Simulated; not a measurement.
# Moving the knobs of a GW run on Cs2InAgCl6 (Fm-3m)

A base run on Cs2InAgCl6 (Fm-3m), then changed inputs.

Method: G0W0 on LDA, plane waves, PAW.

In doubt: one-shot GW on d or f shells is unsure, so the values of those runs are not to be relied on.

### Step 1. Set-up

It takes space group Fm-3m (No. 225, cubic). Conventional cell: a = 10.469 Å, b = 10.469 Å, c = 10.469 Å, α = 90.00°, β = 90.00°, γ = 90.00°. Cs has 12 Cl at 3.70 Å nearest. In has 6 Cl at 2.51 Å nearest. Ag has 6 Cl at 2.72 Å nearest. Nearest to Cl lie 1 In at 2.51 Å and 1 Ag at 2.72 Å and 4 Cs at 3.70 Å. Farther neighbours and most contacts between anions are not listed.

The cell and positions come from the Crystallography Open Database and are kept as given unless a step says otherwise. Spin-orbit coupling is left out unless a step names it. The default PAW set here is soft_2. Its files were made with PBE.

### Step 2. The base run: 2×2×2 mesh, 1078 empty bands, screening to 140 eV

G0W0 replaces the xc potential by the self-energy, built once from these orbitals. Only a window of levels is corrected, while the sums run over the empty bands that the input names.

input.yaml reads:

```yaml
crystal:
  lattice:
    - [0.0, 5.2345, 5.2345]
    - [5.2345, 0.0, 5.2345]
    - [5.2345, 5.2345, 0.0]
  atoms:
    - { symbol: Cs, position: [0.25, 0.25, 0.25] }
    - { symbol: Cs, position: [0.75, 0.75, 0.75] }
    - { symbol: In, position: [0.0, 0.0, 0.0] }
    - { symbol: Ag, position: [0.5, 0.5, 0.5] }
    - { symbol: Cl, position: [0.76021, 0.23979, 0.23979] }
    - { symbol: Cl, position: [0.23979, 0.76021, 0.23979] }
    - { symbol: Cl, position: [0.23979, 0.76021, 0.76021] }
    - { symbol: Cl, position: [0.76021, 0.23979, 0.76021] }
    - { symbol: Cl, position: [0.23979, 0.23979, 0.76021] }
    - { symbol: Cl, position: [0.76021, 0.76021, 0.23979] }
kpoints:
  mp_grid: { grid: [2, 2, 2] }
hamiltonian:
  xc: lda
scf:
  occupations: { method: fixed }
gw:
  n_empty_bands: 1078
  ecut_chi: 140.0
  qp_bands: [v3, c3]
  qp_kpoints: band_edges
  screening: { model: contour_deformation }
```

Started as:

```
$ dft run input.yaml --threads 3 --pin off --max-ram 92160MiB --backend cuda --events-out ev --progress --plain --runs-dir out --devices 1 --max-vram 13GiB  # rebuilt from the run's record
```

Numbers of over 12 decimals in the logs are rounded to 6 here.

What it wrote:

```text
GPUs: using 1 of 1 available (devices: 1).
Engine: dft, x86_64-unknown-linux-gnu
Pseudopotentials: kind: paw
Pseudopotential: Cs, paw, valence charge 9, recommended cutoff 420 eV (normal), Cs.paw
Pseudopotential: In, paw, valence charge 13, recommended cutoff 420 eV (normal), In.paw
Pseudopotential: Ag, paw, valence charge 19, recommended cutoff 420 eV (normal), Ag.paw
Pseudopotential: Cl, paw, valence charge 7, recommended cutoff 420 eV (normal), Cl.paw
Functional definition: SPW92
  exchange = slater_x
  correlation = pw_c
device memory: the entry about to start is reckoned to put 4.2 GiB on a device that reports 37.1 GiB free (of which the cap on the GPU budget leaves the run 13.0 GiB)
GPU FFT provider: cuFFT
GPU libraries: cuBLAS 13.8.2, cuFFT 12.4.0, cuSOLVER 12.3.4
Crystal: 10 atoms, lattice volume = 286.850 Å³
Basis set: ecut = 420 eV, 5601 PW (Γ)
Bands: 56, of which v1, the nominal top of the filled ones, is band 46 counted from 1 (45 counted from 0)
Symmetry: 48 space group operations
Space group: Fm-3m (ITA 225), of the structure as read, at distance tolerance 6.6e-5 Å
k-points: 3 of 8
Non-local potential: Cs, projectors of the file, l = 0: 3, l = 1: 2, l = 2: 2, l = 3: 2
Non-local potential: In, projectors of the file, l = 0: 2, l = 1: 2, l = 2: 2, l = 3: 2
Non-local potential: Ag, projectors of the file, l = 0: 3, l = 1: 2, l = 2: 2, l = 3: 1
Non-local potential: Cl, projectors of the file, l = 0: 2, l = 1: 2, l = 2: 2
PAW form: soft (Blöchl's): semilocal exchange-correlation on the pseudo side does not see the compensation charge
PAW frozen core: Cs, regenerated for the run's functional, and the local potential with it (the file was generated under x = pbe(κ = 0.804, μ = 0.219515), c = pbe(β = 0.066725))
PAW frozen core: In, regenerated for the run's functional, and the local potential with it (the file was generated under x = pbe(κ = 0.804, μ = 0.219515), c = pbe(β = 0.066725))
PAW frozen core: Ag, regenerated for the run's functional, and the local potential with it (the file was generated under x = pbe(κ = 0.804, μ = 0.219515), c = pbe(β = 0.066725))
PAW frozen core: Cl, regenerated for the run's functional, and the local potential with it (the file was generated under x = pbe(κ = 0.804, μ = 0.219515), c = pbe(β = 0.066725))
PAW one-centre angular grid: Cs, 194 points (default); XC on 64 Gauss nodes
PAW one-centre angular grid: In, 590 points (default); XC on 64 Gauss nodes
PAW one-centre angular grid: Ag, 590 points (default); XC on 64 Gauss nodes
PAW one-centre angular grid: Cl, 110 points (default); XC on 64 Gauss nodes
Initial density: superposition of atomic densities (neutral atoms: chi_scale 0, normalization atom), corrected by the library's trained network
[...]
NSCF: frozen V_eff on 1 k-points
SCF converged after 8 iterations
Free energy (F): -30203.185192 eV
Harris-Foulkes:  -30203.185192 eV  (|F-HF|=8.62e-10)
Internal energy: -30203.185192 eV  (E = F + TS)
E sigma→0 (E₀):  -30203.185192 eV
Fermi energy:    3.881655 eV
--- Per-component energies (eV) ---
  E_band       = -694.908528
  E_kinetic    = 2023.401503
  E_local      = -7609.461684  (includes V_loc(G=0)·N_el)
  E_nonlocal   = 710.133141
  E_hartree    = 3128.816065
  E_xc         = -1374.261770
  E_vxc        = -1312.758952  (∫ρ·V_xc dr)
  E_paw        = -21350.761251  (= ΣΔE_a)
  E_vpaw       = -763.855374  (= ΣTr[D̂ρ^β])
  E_aug_tail   = 0.000893  (compensation charges beyond the density's cutoff)
  E_ewald      = -5733.745495
  E_core_change = 2.693407  (= ΣΔE_core)
  E_smearing   = -0.000000  (= −TS)
  E_closure    = -0.000000  (closes the sum)
  Σ components = -30203.185192   (vs F -30203.185192, Δ=0.00e0)
--- Band table (eV) ---
  k-point 0: bands = [... 42 lower, 2.9985, 2.9985, 3.8817, 3.8817, 4.7634, 8.7429, 8.8880, 8.8880, ... 6 higher]
  k-point 1: bands = [... 42 lower, 2.7888, 2.7888, 3.3152, 3.3152, 6.6723, 7.4939, 9.9815, 10.2059, ... 6 higher]
  k-point 2: bands = [... 42 lower, 2.9269, 2.9269, 2.9809, 3.8780, 7.3409, 9.3126, 10.1160, 10.1308, ... 6 higher]
--- G₀W₀: contour deformation, 7 samples at zero and on the imaginary axis and 2 off it, 8 q-points, 1078 empty bands' worth ---
  eigenvalues of the whole cell's RPA ε∞ on this k-mesh (on a slab, of 1 + 4πα/V) = 4.2898, 4.2898, 4.2898; static W/v taken at q = 0 is 0.233113
  bands read: the sum over 1124 bands ends inside a degenerate multiplet in 1 slot, whose members it reads at an even weight; the widest, k=1: bands 1124 to 1125 (counted from 1) at 1/2 each
  gw.qp_kpoints: band_edges: 3 of 3 stored k-points solved, in 1 pass; an edge of the gap read off the rows below is read off those points alone
  `?` marks the rows in doubt; gw_qp.tsv's column doubts and the gw_qp event give each row's grounds
    ik  band        ε_KS         Σx   Σc(E_QP)       V_xc       Z   E_QP_lin       E_QP  E_QP is
     0    44      2.9985   -21.2619     3.0859   -16.9818  0.7457     1.7621     1.8042  root
     0    45      3.8817   -28.4710     3.4722   -24.1628  0.7440     3.0238     3.0457  root
     0    46      3.8817   -28.4710     3.4722   -24.1628  0.7440     3.0238     3.0457  root
     0    47      4.7634   -10.0366    -3.9329   -14.8159  0.7918     5.6265     5.6098  root
     0    48      8.7429    -4.7188    -3.8673    -9.4271  0.8190     9.6024     9.5839  root
     0    49      8.8880    -6.1850    -4.0888   -11.1289  0.8041     9.7653     9.7430  root
     1    44      2.7888   -21.1377     3.0052   -16.9855  0.7452     1.6025     1.6419  root
     1    45      3.3152   -27.8048     3.7421   -23.1501  0.7365     2.3763     2.4026  root
[...]
2    45      2.9809   -21.2024     3.0777   -16.9320  0.7457     1.7461     1.7883  root
     2    46      3.8780   -28.4642     3.4613   -24.1714  0.7442     3.0250     3.0464  root
     2    47      7.3409   -13.6975    -3.7758   -18.3301  0.7622     8.1871     8.1977  root
     2    48      9.3126   -10.9479    -4.9578   -16.8495  0.7647    10.3013    10.2565  root
     2    49     10.1160    -5.5394    -3.9224   -10.3511  0.8105    11.0260    11.0053  root ?
```

Elapsed: 15 s, on 1 × NVIDIA H100 80GB HBM3 (shared by 6 runs) with 3 threads of AMD EPYC 7R13 (Zen 3), shared host; peak memory 2.2 GiB.

In the SCF lines HF is the Harris–Foulkes energy and dr2 the Hartree energy of the density residual, in eV; the loop may stop once dr2 is under the threshold and the program's other checks hold. Hψ counts applications of the Hamiltonian.

Numbers from this step:

- bands summed: 1124
- RPA ε∞ on this mesh (eigenvalues): 4.290, 4.290, 4.290
- plane waves in the screening matrix: 1067
- q-points in the mesh: 8
- G0W0 gap on the mesh: 2.563 eV
- k of the valence top: 0, -0.5, -0.5
- k of the conduction bottom: 0, 0, 0
- starting gap on the mesh: 0.8817 eV
- Z at the valence top: 0.7442
- Z at the conduction bottom: 0.7918
- least direct G0W0 gap on the computed points: 2.564 eV

The gap on the mesh goes from 0.88 eV to 2.56 eV, a correction of +1.68 eV. Between the two edge states, bare exchange in place of the xc potential would open the gap by 9.07 eV, and correlation takes back 7.39 eV.

### Step 3. Variant: low screening cutoff

Edit input.yaml of step 2 so:

```diff
@@ -23,4 +23,4 @@
 gw:
-  n_empty_bands: 1078
-  ecut_chi: 140.0
+  n_empty_bands: 856
+  ecut_chi: 55
   qp_bands: [v3, c3]
```

What it wrote:

```text
GPUs: using 1 of 1 available (devices: 1).
[...]
GPU FFT provider: cuFFT
GPU libraries: cuBLAS 13.8.2, cuFFT 12.4.0, cuSOLVER 12.3.4
Crystal: 10 atoms, lattice volume = 286.850 Å³
Basis set: ecut = 420 eV, 5601 PW (Γ)
Bands: 56, of which v1, the nominal top of the filled ones, is band 46 counted from 1 (45 counted from 0)
[... 1 set-up line as in the run before ...]
[...]
k-points: 3 of 8
[...]
GPU buffer pool allocated for 125000 grid points (all kernels)
[...]
SCF iter   1: F=—  HF=-30203.227773 eV  |F-HF|=—  |Δ(HF+E_count)|=         —  Δρ=6.97e-3  dr2=1.31e-1  ethr=1.77e-3  ⟨swp⟩=5.0  Hψ=565  notcnv=0  defer=17
[...]
SCF iter   8: F=-30203.185192 eV  HF=-30203.185192 eV  |F-HF|=8.62e-10  |Δ(HF+E_count)|=   1.03e-8  Δρ=1.23e-6  dr2=5.84e-9  ethr=1.09e-10  ⟨swp⟩=16.7  Hψ=760  notcnv=0
SCF 1 converged in 8 iterations: F = -30203.185192 eV  dr2 = 5.84e-9
[...]
NSCF: frozen V_eff on 3 k-points
[...]
G₀W₀ screening: q 1/3
[... further progress lines ...]
[...]
SCF converged after 8 iterations
Free energy (F): -30203.185192 eV
[...]
Internal energy: -30203.185192 eV  (E = F + TS)
E sigma→0 (E₀):  -30203.185192 eV
Fermi energy:    3.881655 eV
[...]
--- Band table (eV) ---
  k-point 0: bands = [... 42 lower, 2.9985, 2.9985, 3.8817, 3.8817, 4.7634, 8.7429, 8.8880, 8.8880, ... 6 higher]
  k-point 1: bands = [... 42 lower, 2.7888, 2.7888, 3.3152, 3.3152, 6.6723, 7.4939, 9.9815, 10.2059, ... 6 higher]
  k-point 2: bands = [... 42 lower, 2.9269, 2.9269, 2.9809, 3.8780, 7.3409, 9.3126, 10.1160, 10.1308, ... 6 higher]
[...]
0    44      2.9985   -21.2619     3.3763   -16.9818  0.7526     2.0706     2.0946  root
     0    45      3.8817   -28.4710     3.6513   -24.1628  0.7526     3.2131     3.2248  root
     0    46      3.8817   -28.4710     3.6513   -24.1628  0.7526     3.2131     3.2248  root
     0    47      4.7634   -10.0366    -3.7695   -14.8159  0.7957     5.7937     5.7732  root
     0    48      8.7429    -4.7188    -3.8667    -9.4271  0.8193     9.6030     9.5845  root
     0    49      8.8880    -6.1850    -4.0348   -11.1289  0.8047     9.8187     9.7971  root
     1    44      2.7888   -21.1377     3.2871   -16.9855  0.7525     1.8981     1.9238  root
     1    45      3.3152   -27.8048     3.9122   -23.1501  0.7442     2.5555     2.5727  root
[...]
2    46      3.8780   -28.4642     3.6399   -24.1714  0.7528     3.2136     3.2250  root
     2    47      7.3409   -13.6975    -3.5271   -18.3301  0.7685     8.4443     8.4465  root
     2    48      9.3126   -10.9479    -4.7473   -16.8495  0.7690    10.5358    10.4670  root
     2    49     10.1160    -5.5394    -3.8635   -10.3511  0.8118    11.0849    11.0641  root
```

Elapsed: 13 s, on 1 × NVIDIA H100 80GB HBM3 (shared by 6 runs) with 3 threads; peak memory 1.7 GiB; 18 s of CPU time.

Against the base:

```
              setting   base  variant
          empty bands   1078      856
screening cutoff (eV)  140.0       55
```

```
                                    quantity  variant   base
                    starting gap on the mesh    0.882  0.882
                        G0W0 gap on the mesh    2.548  2.563
least direct G0W0 gap on the computed points    2.548  2.564
                        Z at the valence top    0.753  0.744
                  Z at the conduction bottom    0.796  0.792
```

### Step 4. Summary of results

```json
{
 "base": "2.56 eV, 15 s",
 "low screening cutoff": "2.55 eV, 13 s"
}
```

**Reading.** Low screening cutoff: the gap moves by −0.02 eV; such settings are too crude to quote. The variant differs from the base in empty bands and screening cutoff together, so the change can't be laid to one of them. All runs here use a coarse mesh and modest cutoffs; they test settings and are not final values. The 2×2×2 mesh is coarse for this cell (its supercell is 15 Å along the shortest edge). The RPA ε∞ on it, from the LDA start, is 4.29; such meshes misread the long-range screening, most where the gap is narrow. A d shell, filled or nearly so, lies near the gap. One-shot GW converges very slowly in bands there, not always from below, and on a semilocal start the gap tends to come out low; starts rich in exact exchange can overshoot instead. The many-body steps are scalar-relativistic: spin-orbit coupling is not in them.

[Paths, hosts, dates, memory and timing lines, banners, echoed tables and standing remarks are left out of the program output.]

[Logs are printed without paths, hosts, clocks, repeated set-up lines and the standing remarks that a program may print on its own settings, such as how far it seeks lower states.]

[Runs of the session that timed out or met a known fault of the program may be left out.]

[Cells called generated may have been cut or substituted from an entry of the Crystallography Open Database or the Materials Project.]

[Hosts, paths, dates, database ids (printed as entryN), source tags and the programs' standing remarks are cut or masked in the printed files.]
